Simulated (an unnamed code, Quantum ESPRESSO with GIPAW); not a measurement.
# CH4N2S: from the crystal structure to its NMR spectrum

Aim: the magnetic shielding tensor of every site in CH4N2S and the field gradients at its nuclei.

Calculated with Quantum ESPRESSO with GIPAW 8.0dev (patched build); DFT, PBEsol, plane-wave PAW (pslibrary 1.0.0 recipes), scalar-relativistic, GIPAW; a patched development version of the program.

## Step 1: Set-up

It takes space group Pmc2_1 (No. 26, orthorhombic). The conventional cell has a = 8.529 Å, b = 5.498 Å, c = 7.505 Å, α = 90.00°, β = 90.00°, γ = 90.00°. Nearest to S lie 1 C at 1.70 Å. N has 2 H at 1.01 to 1.04 Å and 1 C at 1.34 Å nearest. C has 2 N at 1.34 Å and 1 S at 1.70 Å nearest. Nearest to H lie 1 N at 1.01 Å. Nearest to H lie 1 N at 1.04 Å. Farther neighbours and most contacts between anions are not listed.

The cell is a computed entry of the Materials Project; it need not be the form that is stable at ambient conditions.

This structure had its atoms relaxed beforehand (DFT, PBEsol, plane-wave PAW, default files (PAW set soft_2), scalar-relativistic, the unnamed code), starting from the database entry, since shieldings follow bond lengths closely.

## Step 2: Self-consistent run

GIPAW is a response on top of the ground state, so the wavefunctions come first. Their errors pass straight into the induced current, hence the tight threshold. No empty states are asked for: the response is solved without them. The mesh has a spacing of 0.29 Å⁻¹ at most. The PAW files were made with ld1.x from the pslibrary 1.0.0 recipes, with GIPAW reconstruction switched on.

Input file scf.in:

```
&control
  calculation = 'scf'
  prefix = 'x'
  outdir = './tmp/'
  pseudo_dir = './'
/
&system
  ibrav = 0
  nat = 16
  ntyp = 4
  ecutwfc = 55
  ecutrho = 340
  nbnd = 24
/
&electrons
  conv_thr = 1.0d-10
  mixing_beta = 0.7
  electron_maxstep = 100
/
ATOMIC_SPECIES
  S 32.060 S.pbesol-n-kjpaw_psl.1.0.0-gipaw.UPF
  N 14.007 N.pbesol-n-kjpaw_psl.1.0.0-gipaw.UPF
  C 12.011 C.pbesol-n-kjpaw_psl.1.0.0-gipaw.UPF
  H 1.008 H.pbesol-kjpaw_psl.1.0.0-gipaw.UPF
CELL_PARAMETERS angstrom
  8.52882000 0.00000000 0.00000000
  0.00000000 5.49760600 0.00000000
  0.00000000 0.00000000 7.50470300
ATOMIC_POSITIONS crystal
  S -0.00000000 0.36023393 -0.09684566
  S 0.00000000 0.63976607 0.40315434
  N 0.13337328 1.02232576 0.10745335
  N 0.86662672 1.02232576 0.10745335
  N 0.86662672 -0.02232576 0.60745335
  N 0.13337328 -0.02232576 0.60745335
  C -0.00000000 0.12220322 0.04851332
  C 0.00000000 0.87779678 0.54851332
  H 0.23561950 0.10118902 0.07071035
  H 0.76438050 0.10118902 0.07071035
  H 0.76438050 0.89881098 0.57071035
  H 0.23561950 0.89881098 0.57071035
  H 0.12906967 0.88116334 0.19910197
  H 0.87093033 0.88116334 0.19910197
  H 0.87093033 0.11883666 0.69910197
  H 0.12906967 0.11883666 0.69910197
K_POINTS automatic
  3 4 3 0 0 0
```

Command:

```
$ mpirun -np 4 pw.x -nk 4 -in scf.in > scf.out
```

What it wrote:

```text
[...]
as large as its charge; the limit is 4.5
     Functions over the limit replaced by smooth ones with the moment of the charge, as mend_augmentation asks: 2
     This moves results (see INPUT_PW). Waves and levels in the save fit builds from 8.0dev_s219 on
     using ibrav=0 with symmetry is DISCOURAGED, use correct ibrav instead

     bravais-lattice index     =            0
     lattice parameter (alat)  =      16.1171  a.u.
     unit-cell volume          =    2374.6121 (a.u.)^3
     number of atoms/cell      =           16
     number of atomic types    =            4
     number of electrons       =        48.00
     number of Kohn-Sham states=           24
     kinetic-energy cutoff     =      55.0000  Ry
     charge density cutoff     =     340.0000  Ry
     scf convergence threshold =      1.0E-10
     mixing beta               =       0.7000
     number of iterations used =            8  plain     mixing
     Exchange-correlation= SLA-PW-PSX-PSC
                           (   1   4  10   8   0   0   0)
[...]
S                 6.00    32.06000     S ( 1.00)
     N                 5.00    14.00700     N ( 1.00)
     C                 4.00    12.01100     C ( 1.00)
     H                 1.00     1.00800     H ( 1.00)

      4 Sym. Ops. (no inversion) found ( 2 have fractional translation)
[...]
number of k points=    12
[...]
Dense  grid:   251401 G-vectors     FFT dimensions: (  96,  64,  90)

     Smooth grid:   130919 G-vectors     FFT dimensions: (  80,  50,  72)

     Check: negative core charge=   -0.000004

     Initial potential from superposition of free atoms

     starting charge      47.9997, renormalised to      48.0000
     Starting wfcs are   40 randomized atomic wfcs

     Self-consistent Calculation

     iteration #  1     ecut=    55.00 Ry     beta= 0.70
     Davidson diagonalization with overlap
     ethr =  1.00E-02,  avg # of iterations =  2.0

     negative rho (up, down):  2.804E-06 0.000E+00

     total energy              =    -286.24805769 Ry
     estimated scf accuracy    <       1.70453369 Ry

     iteration #  2     ecut=    55.00 Ry     beta= 0.70
     Davidson diagonalization with overlap
     ethr =  3.55E-03,  avg # of iterations =  3.0

     negative rho (up, down):  1.938E-06 0.000E+00

     total energy              =    -286.72908042 Ry
     estimated scf accuracy    <       0.87217301 Ry

     iteration #  3     ecut=    55.00 Ry     beta= 0.70
     Davidson diagonalization with overlap
     ethr =  1.82E-03,  avg # of iterations =  2.0

     negative rho (up, down):  1.757E-06 0.000E+00

     total energy              =    -286.87032418 Ry
     estimated scf accuracy    <       0.01861889 Ry

[...]
total energy              =    -286.88058694 Ry
[...]
iteration # 11     ecut=    55.00 Ry     beta= 0.70
     Davidson diagonalization with overlap
     ethr =  2.13E-11,  avg # of iterations =  2.3

     negative rho (up, down):  1.372E-06 0.000E+00

     total energy              =    -286.88058694 Ry
     estimated scf accuracy    <          4.7E-10 Ry

     iteration # 12     ecut=    55.00 Ry     beta= 0.70
     Davidson diagonalization with overlap
     ethr =  9.69E-13,  avg # of iterations =  4.6

     negative rho (up, down):  1.372E-06 0.000E+00

     End of self-consistent calculation
     [one-electron energies left out]

!    total energy              =    -286.88058694 Ry
     total all-electron energy =     -2191.973416 Ry
     estimated scf accuracy    <          4.4E-11 Ry

     The total energy is the sum of the following terms:
     one-electron contribution =    -275.86502152 Ry
     hartree contribution      =     149.97580222 Ry
     xc contribution           =     -47.50224497 Ry
     ewald contribution        =      18.52277428 Ry
     one-center paw contrib.   =    -132.01189695 Ry

     convergence has been achieved in  12 iterations
[...]
JOB DONE.
```

Run time: 51 s. Hardware: 4 MPI ranks of Arm Neoverse V1, shared host; peak memory 1.7 GiB; 3.4 min of CPU time.

It converged in 12 cycles to an estimated accuracy of 4e-11 Ry, on 12 irreducible k-points.

## Step 3: Magnetic response

The job finds the current that a weak uniform field induces (applied as a long wave, q_gipaw) and the field that this current makes at each nucleus. On atoms with p or d valence electrons much of the paramagnetic part arises close to the nucleus, where the PAW partial waves rebuild the true states. pawproj makes the reconstruction use the PAW data sets' own projectors.

Input file nmr.in:

```
&inputgipaw
  job = 'nmr'
  prefix = 'x'
  tmp_dir = './tmp/'
  restart_mode = 'from_scratch'
  verbosity = 'low'
  q_gipaw = 0.01
  spline_ps = .true.
  conv_threshold = 1.0d-14
  use_nmr_macroscopic_shape = .false.
  pawproj(1) = .true.
  pawproj(2) = .true.
  pawproj(3) = .true.
  pawproj(4) = .true.
/
```

Command:

```
$ mpirun -np 4 gipaw.x -in nmr.in > nmr.out
```

What it wrote:

```text
[banner, memory and clock lines left out]
[a note of our patched build left out]

     Parallelizing q-star over 1 images

     IMPORTANT: XC functional enforced from input :
     Exchange-correlation= PBESOL
                           (   1   4  10   8   0   0   0)
     Any further DFT definition will be discarded
     Please, verify this is what you really want

     In N.pbesol-n-kjpaw_psl.1.0.0-gipaw.UPF the largest augmentation function (projectors 1 and 4, L = 1) is 9.4 times
     as large as its charge; the limit is 4.5
     Functions over the limit replaced by smooth ones with the moment of the charge, as in the saved run: 2

     Check: negative core charge=   -0.000004

     negative rho (up, down):  1.372E-06 0.000E+00
[...]
projs nearly linearly dependent: l=0  n1,n2= 1, 2  s=  0.99970544
[...]
alpha_pv=     39.1658 eV

     spline_ps is .false., expect some extrapolation errors

     q-space interpolation up to    66.00 Rydberg

     GIPAW job: nmr
     NMR macroscopic correction: no
[...]
Computing the magnetic susceptibility     isolve=0    ethr=  0.1000E-13
     Starting from scratch
     k-point #    1 of    12      pool #  1    cpu time:       1.7
[...]
End of magnetic susceptibility calculation

     f-sum rule (1st term):
           -48.0301          0.0000          0.0000
             0.0000        -48.0083          0.0000
             0.0000          0.0000        -47.9845

     f-sum rule (2nd term):
            -0.6850          0.0000          0.0000
             0.0000         -0.7074          0.0000
             0.0000          0.0000         -0.7306

     f-sum rule (should be   -48.7143):
           -48.7151          0.0000          0.0000
             0.0000        -48.7157          0.0000
             0.0000          0.0000        -48.7151

[... susceptibilities left out ...]
     Contributions to the NMR chemical shifts: -------------------------------

     Macroscopic shape contribution in ppm:                    0.00
             0.0000          0.0000          0.0000
             0.0000          0.0000          0.0000
             0.0000          0.0000          0.0000

     Core contribution in ppm:

     Atom  1  S   pos: (  0.000000  0.232204 -0.085217)  core sigma:         978.84
     Atom  2  S   pos: (  0.000000  0.412388  0.354745)  core sigma:         978.84
     Atom  3  N   pos: (  0.133373  0.658983  0.094551)  core sigma:         235.22
     Atom  4  N   pos: (  0.866627  0.658983  0.094551)  core sigma:         235.22
     Atom  5  N   pos: (  0.866627 -0.014391  0.534512)  core sigma:         235.22
     Atom  6  N   pos: (  0.133373 -0.014391  0.534512)  core sigma:         235.22
     Atom  7  C   pos: (  0.000000  0.078771  0.042688)  core sigma:         199.99
     Atom  8  C   pos: (  0.000000  0.565820  0.482649)  core sigma:         199.99
     Atom  9  H   pos: (  0.235620  0.065226  0.062220)  core sigma:           0.00
     Atom 10  H   pos: (  0.764380  0.065226  0.062220)  core sigma:           0.00
     Atom 11  H   pos: (  0.764380  0.579366  0.502181)  core sigma:           0.00
     Atom 12  H   pos: (  0.235620  0.579366  0.502181)  core sigma:           0.00
     Atom 13  H   pos: (  0.129070  0.567991  0.175194)  core sigma:           0.00
     Atom 14  H   pos: (  0.870930  0.567991  0.175194)  core sigma:           0.00
     Atom 15  H   pos: (  0.870930  0.076601  0.615156)  core sigma:           0.00
     Atom 16  H   pos: (  0.129070  0.076601  0.615156)  core sigma:           0.00

     Bare contribution in ppm:

     Atom  1  S   pos: (  0.000000  0.232204 -0.085217)  bare sigma:          22.68
[...]
Atom  2  S   pos: (  0.000000  0.412388  0.354745)  bare sigma:          22.68
[...]
Atom  3  N   pos: (  0.133373  0.658983  0.094551)  bare sigma:           6.52
[...]
Atom  4  N   pos: (  0.866627  0.658983  0.094551)  bare sigma:           6.52
[...]
Atom  5  N   pos: (  0.866627 -0.014391  0.534512)  bare sigma:           6.52
[...]
Atom  6  N   pos: (  0.133373 -0.014391  0.534512)  bare sigma:           6.52
[...]
Atom  7  C   pos: (  0.000000  0.078771  0.042688)  bare sigma:         -80.72
[...]
Atom  8  C   pos: (  0.000000  0.565820  0.482649)  bare sigma:         -80.72
[...]
Atom  9  H   pos: (  0.235620  0.065226  0.062220)  bare sigma:          21.03
[...]
Atom 10  H   pos: (  0.764380  0.065226  0.062220)  bare sigma:          21.03
[...]
Atom 11  H   pos: (  0.764380  0.579366  0.502181)  bare sigma:          21.03
[...]
Atom 12  H   pos: (  0.235620  0.579366  0.502181)  bare sigma:          21.03
[...]
Atom 13  H   pos: (  0.129070  0.567991  0.175194)  bare sigma:          15.79
[...]
Atom 14  H   pos: (  0.870930  0.567991  0.175194)  bare sigma:          15.79
[...]
Atom 15  H   pos: (  0.870930  0.076601  0.615156)  bare sigma:          15.79
[...]
Atom  3  N   pos: (  0.133373  0.658983  0.094551)  para_oo sigma:          -0.88
[...]
Atom  4  N   pos: (  0.866627  0.658983  0.094551)  para_oo sigma:          -0.88
[...]
Atom  5  N   pos: (  0.866627 -0.014391  0.534512)  para_oo sigma:          -0.88
[...]
Atom  6  N   pos: (  0.133373 -0.014391  0.534512)  para_oo sigma:          -0.88
[...]
Atom  7  C   pos: (  0.000000  0.078771  0.042688)  para_oo sigma:          -0.94
[...]
Atom  8  C   pos: (  0.000000  0.565820  0.482649)  para_oo sigma:          -0.94
[...]
Atom  9  H   pos: (  0.235620  0.065226  0.062220)  para_oo sigma:           0.00
[...]
Atom 10  H   pos: (  0.764380  0.065226  0.062220)  para_oo sigma:           0.00
[...]
Atom 11  H   pos: (  0.764380  0.579366  0.502181)  para_oo sigma:           0.00
[...]
Atom 12  H   pos: (  0.235620  0.579366  0.502181)  para_oo sigma:           0.00
[...]
Atom 13  H   pos: (  0.129070  0.567991  0.175194)  para_oo sigma:           0.00
[...]
Atom 14  H   pos: (  0.870930  0.567991  0.175194)  para_oo sigma:           0.00
[...]
Atom 15  H   pos: (  0.870930  0.076601  0.615156)  para_oo sigma:           0.00
[...]
Atom 16  H   pos: (  0.129070  0.076601  0.615156)  para_oo sigma:           0.00
[...]
Paramagnetic US L_R Q_R contribution in ppm:

     Atom  1  S   pos: (  0.000000  0.232204 -0.085217)  para_lq sigma:         113.89
[...]
Atom  2  S   pos: (  0.000000  0.412388  0.354745)  para_lq sigma:         113.89
[...]
Atom  3  N   pos: (  0.133373  0.658983  0.094551)  para_lq sigma:         -50.65
[...]
Atom  4  N   pos: (  0.866627  0.658983  0.094551)  para_lq sigma:         -50.65
[...]
Atom  5  N   pos: (  0.866627 -0.014391  0.534512)  para_lq sigma:         -50.65
[...]
Atom  6  N   pos: (  0.133373 -0.014391  0.534512)  para_lq sigma:         -50.65
[...]
Atom  7  C   pos: (  0.000000  0.078771  0.042688)  para_lq sigma:         -24.89
[...]
Atom  8  C   pos: (  0.000000  0.565820  0.482649)  para_lq sigma:         -24.89
[...]
Atom  9  H   pos: (  0.235620  0.065226  0.062220)  para_lq sigma:           0.00
[...]
Atom 10  H   pos: (  0.764380  0.065226  0.062220)  para_lq sigma:           0.00
[...]
Atom 11  H   pos: (  0.764380  0.579366  0.502181)  para_lq sigma:           0.00
[...]
Atom 12  H   pos: (  0.235620  0.579366  0.502181)  para_lq sigma:           0.00
[...]
Atom 13  H   pos: (  0.129070  0.567991  0.175194)  para_lq sigma:           0.00
[...]
Atom 14  H   pos: (  0.870930  0.567991  0.175194)  para_lq sigma:           0.00
[...]
Atom 15  H   pos: (  0.870930  0.076601  0.615156)  para_lq sigma:           0.00
[...]
Atom 16  H   pos: (  0.129070  0.076601  0.615156)  para_lq sigma:           0.00
[...]
Total NMR chemical shifts in ppm: ---------------------------------------
     (adopting the Simpson convention for anisotropy and asymmetry)-----------

     Atom  1  S   pos: (  0.000000  0.232204 -0.085217)  Total sigma:         406.65
           288.2478          0.0000         -0.0000
             0.0000        450.7064        -77.9836
             0.0000        -48.7347        481.0061

     S       1    anisotropy:    186.52    eta:    0.9044
[...]
Atom  2  S   pos: (  0.000000  0.412388  0.354745)  Total sigma:         406.65
[... its tensor is left out ...]
     Atom  3  N   pos: (  0.133373  0.658983  0.094551)  Total sigma:         116.36
           104.8696        -61.0675         46.4512
           -68.9905        116.4484         16.2934
            48.4082         16.8617        127.7629

     N       3    anisotropy:   -138.18    eta:    0.4950
[...]
Atom  4  N   pos: (  0.866627  0.658983  0.094551)  Total sigma:         116.36
[... its tensor is left out ...]
     Atom  5  N   pos: (  0.866627 -0.014391  0.534512)  Total sigma:         116.36
[... its tensor is left out ...]
     Atom  6  N   pos: (  0.133373 -0.014391  0.534512)  Total sigma:         116.36
[... its tensor is left out ...]
     Atom  7  C   pos: (  0.000000  0.078771  0.042688)  Total sigma:          -8.74
          -108.9834         -0.0000         -0.0000
             0.0000         27.6758         68.0587
             0.0000         66.2302         55.0934

     C       7    anisotropy:    177.98    eta:    0.6897
[...]
Atom  8  C   pos: (  0.000000  0.565820  0.482649)  Total sigma:          -8.74
[... its tensor is left out ...]
     Atom  9  H   pos: (  0.235620  0.065226  0.062220)  Total sigma:          22.10
            26.7500          1.0881          0.1989
             0.6672         19.5443         -0.1032
            -0.5080          0.3417         20.0142

     H       9    anisotropy:      7.13    eta:    0.1334
[...]
Atom 10  H   pos: (  0.764380  0.065226  0.062220)  Total sigma:          22.10
[... its tensor is left out ...]
     Atom 11  H   pos: (  0.764380  0.579366  0.502181)  Total sigma:          22.10
[... its tensor is left out ...]
     Atom 12  H   pos: (  0.235620  0.579366  0.502181)  Total sigma:          22.10
[... its tensor is left out ...]
     Atom 13  H   pos: (  0.129070  0.567991  0.175194)  Total sigma:          16.78
            11.8980         -1.9555          0.3880
             0.4910         18.2943        -11.7620
            -1.4132        -10.9608         20.1498

     H      13    anisotropy:     20.76    eta:    0.3210
[...]
Atom 14  H   pos: (  0.870930  0.567991  0.175194)  Total sigma:          16.78
[... its tensor is left out ...]
     Atom 15  H   pos: (  0.870930  0.076601  0.615156)  Total sigma:          16.78
[... its tensor is left out ...]
     Atom 16  H   pos: (  0.129070  0.076601  0.615156)  Total sigma:          16.78
[... its tensor is left out ...]
```

It took 12 min on 4 MPI ranks; peak memory 1 GiB; 49 min of CPU time.

The f-sum rule is met to 0.0014 of 48.7 (0.003 %). Converged shieldings require that this miss be small, but a small miss does not prove them. This build smooths some augmentation functions of the files as it reads them, which, it says, moves results; by how much was not measured here.

From the symmetric part of each tensor, with principal values σ11 ≤ σ22 ≤ σ33: σ_iso is their mean, the span is σ33 − σ11 and the skew 3(σ_iso − σ22)/span. (gipaw.x prints an anisotropy in another convention.)

```tsv
site	atom no.	atoms in cell	σ_iso (ppm)	span (ppm)	skew
S	1	2	406.7	242.8	0.07
N	3	4	116.4	161.0	-0.43
C	7	2	-8.7	218.9	0.25
H(1)	9	4	22.10	7.45	0.83
H(2)	13	4	16.78	22.98	0.61
```

The macroscopic shape term is switched off. For a spherical sample the valence susceptibility of this run would add about 4 ppm to every site, a rough estimate, since the susceptibility converges slowly and lacks part of the PAW terms. Differences within the crystal don't depend on it, but shieldings of different compounds can't be compared to better than a few ppm without it.

In this run the largest span is that of S (site symmetry m), with principal values 288.2, 400.7 and 531.0 ppm.

(Continued in part 2 of 2.)

[Banner, clock, file and message-heading lines were taken out of the pw.x and gipaw.x logs.]

[Logs are printed without paths, hosts, clocks, repeated set-up lines and the standing remarks that a program may print on its own settings, such as how far it seeks lower states.]

[Hosts, paths, dates, database ids (printed as entryN), source tags and the programs' standing remarks are cut or masked in the printed files.]

[Where no reference line passes its bar on scatter, no shift is given, so a measured shift of this compound may stand uncompared.]
